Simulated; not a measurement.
Related calculations, starting from GeSe (Pnma).

The database entry behind the starting cell differs from later determinations by our own check (about 0.3 % short), so it need not match the best structure at ambient conditions.

The structure is orthorhombic, space group Pnma (No. 62). The conventional cell has a = 10.790 Å, b = 3.820 Å, c = 4.380 Å, α = 90.00°, β = 90.00°, γ = 90.00°. Ge has 3 Se at 2.54 to 2.58 Å nearest. Nearest to Se lie 3 Ge at 2.54 to 2.58 Å. Farther neighbours and most contacts between anions are not listed.

```
Ge Se
1.0
    10.79000    0.00000    0.00000
     0.00000    3.82000    0.00000
     0.00000    0.00000    4.38000
Ge Se
4 4
Direct
  0.12100 0.75000 0.89400
  0.62100 0.75000 0.60600
  0.37900 0.25000 0.39400
  0.87900 0.25000 0.10600
  0.85200 0.75000 0.49700
  0.35200 0.75000 0.00300
  0.64800 0.25000 0.99700
  0.14800 0.25000 0.50300
```

The cell and positions come from the Crystallography Open Database and are kept as given unless a step says otherwise.

Gaps on one mesh (2×4×4 mesh, 753 empty bands, screening to 150 eV, PAW set soft_1 files) as the start is changed. Program: an electronic-structure code.

```tsv
run	exact-exchange fraction	start gap (eV)	G0W0 gap (eV)
PBE	0	0.734	1.136
PBE with 15 % exact exchange	0.15	1.419	1.349
PBE with 40 % exact exchange	0.4	2.643	1.682
PBE with 60 % exact exchange	0.6	3.687	1.939
PBE with 90 % exact exchange	0.9	5.340	2.312
```

Question: Fit the last column against the exact-exchange fraction by a straight line and predict the withheld run, PBE with 50 % exact exchange (exact-exchange fraction = 0.5). How good is the prediction?

Least squares: the means are x = 0.41 and y = 1.684 eV; Σ(x − x̄)(y − ȳ) = 0.6679 and Σ(x − x̄)² = 0.512, so the slope is 1.305.

G0W0: 1.149 +1.3045 x eV, with an r.m.s. residual of 0.010 eV. It predicts 1.801 eV; the run gave 1.811 eV, a miss of +0.010 eV, 1 % of the range of the series. The prediction is good.

The start's gap rises by 5.12 eV per unit and the G0W0 gap by 1.30 eV, 25 % of it: G0W0 removes part of the dependence on its start, not all.

Limits: not at the basis limit; no spin-orbit coupling; coarse k mesh.

Wall times in the study that this comes from, which may hold more runs than are used here (G0W0, GeSe, 8 atoms, k-mesh 2×4×4, cutoff 420 eV, 753 empty bands, screening cutoff 150 eV, contour deformation), all on 1 × NVIDIA H100 80GB HBM3 (shared by up to 6 runs) with 3 threads of AMD EPYC 7R13 (Zen 3), shared host:

| level | runs | wall time |
| --- | --- | --- |
| PBE | 1 | 75 s |
| PBEh | 5 | 3.7 to 6.1 min each |

[Paths, hosts, dates, memory and timing lines, banners, echoed tables and standing remarks are left out of the program output.]

[Logs are printed without paths, hosts, clocks, repeated set-up lines and the standing remarks that a program may print on its own settings, such as how far it seeks lower states.]

[Runs of the session that timed out or met a known fault of the program may be left out.]

[Cells called generated may have been cut or substituted from an entry of the Crystallography Open Database or the Materials Project.]

[Hosts, paths, dates, database ids (printed as entryN), source tags and the programs' standing remarks are cut or masked in the printed files.]
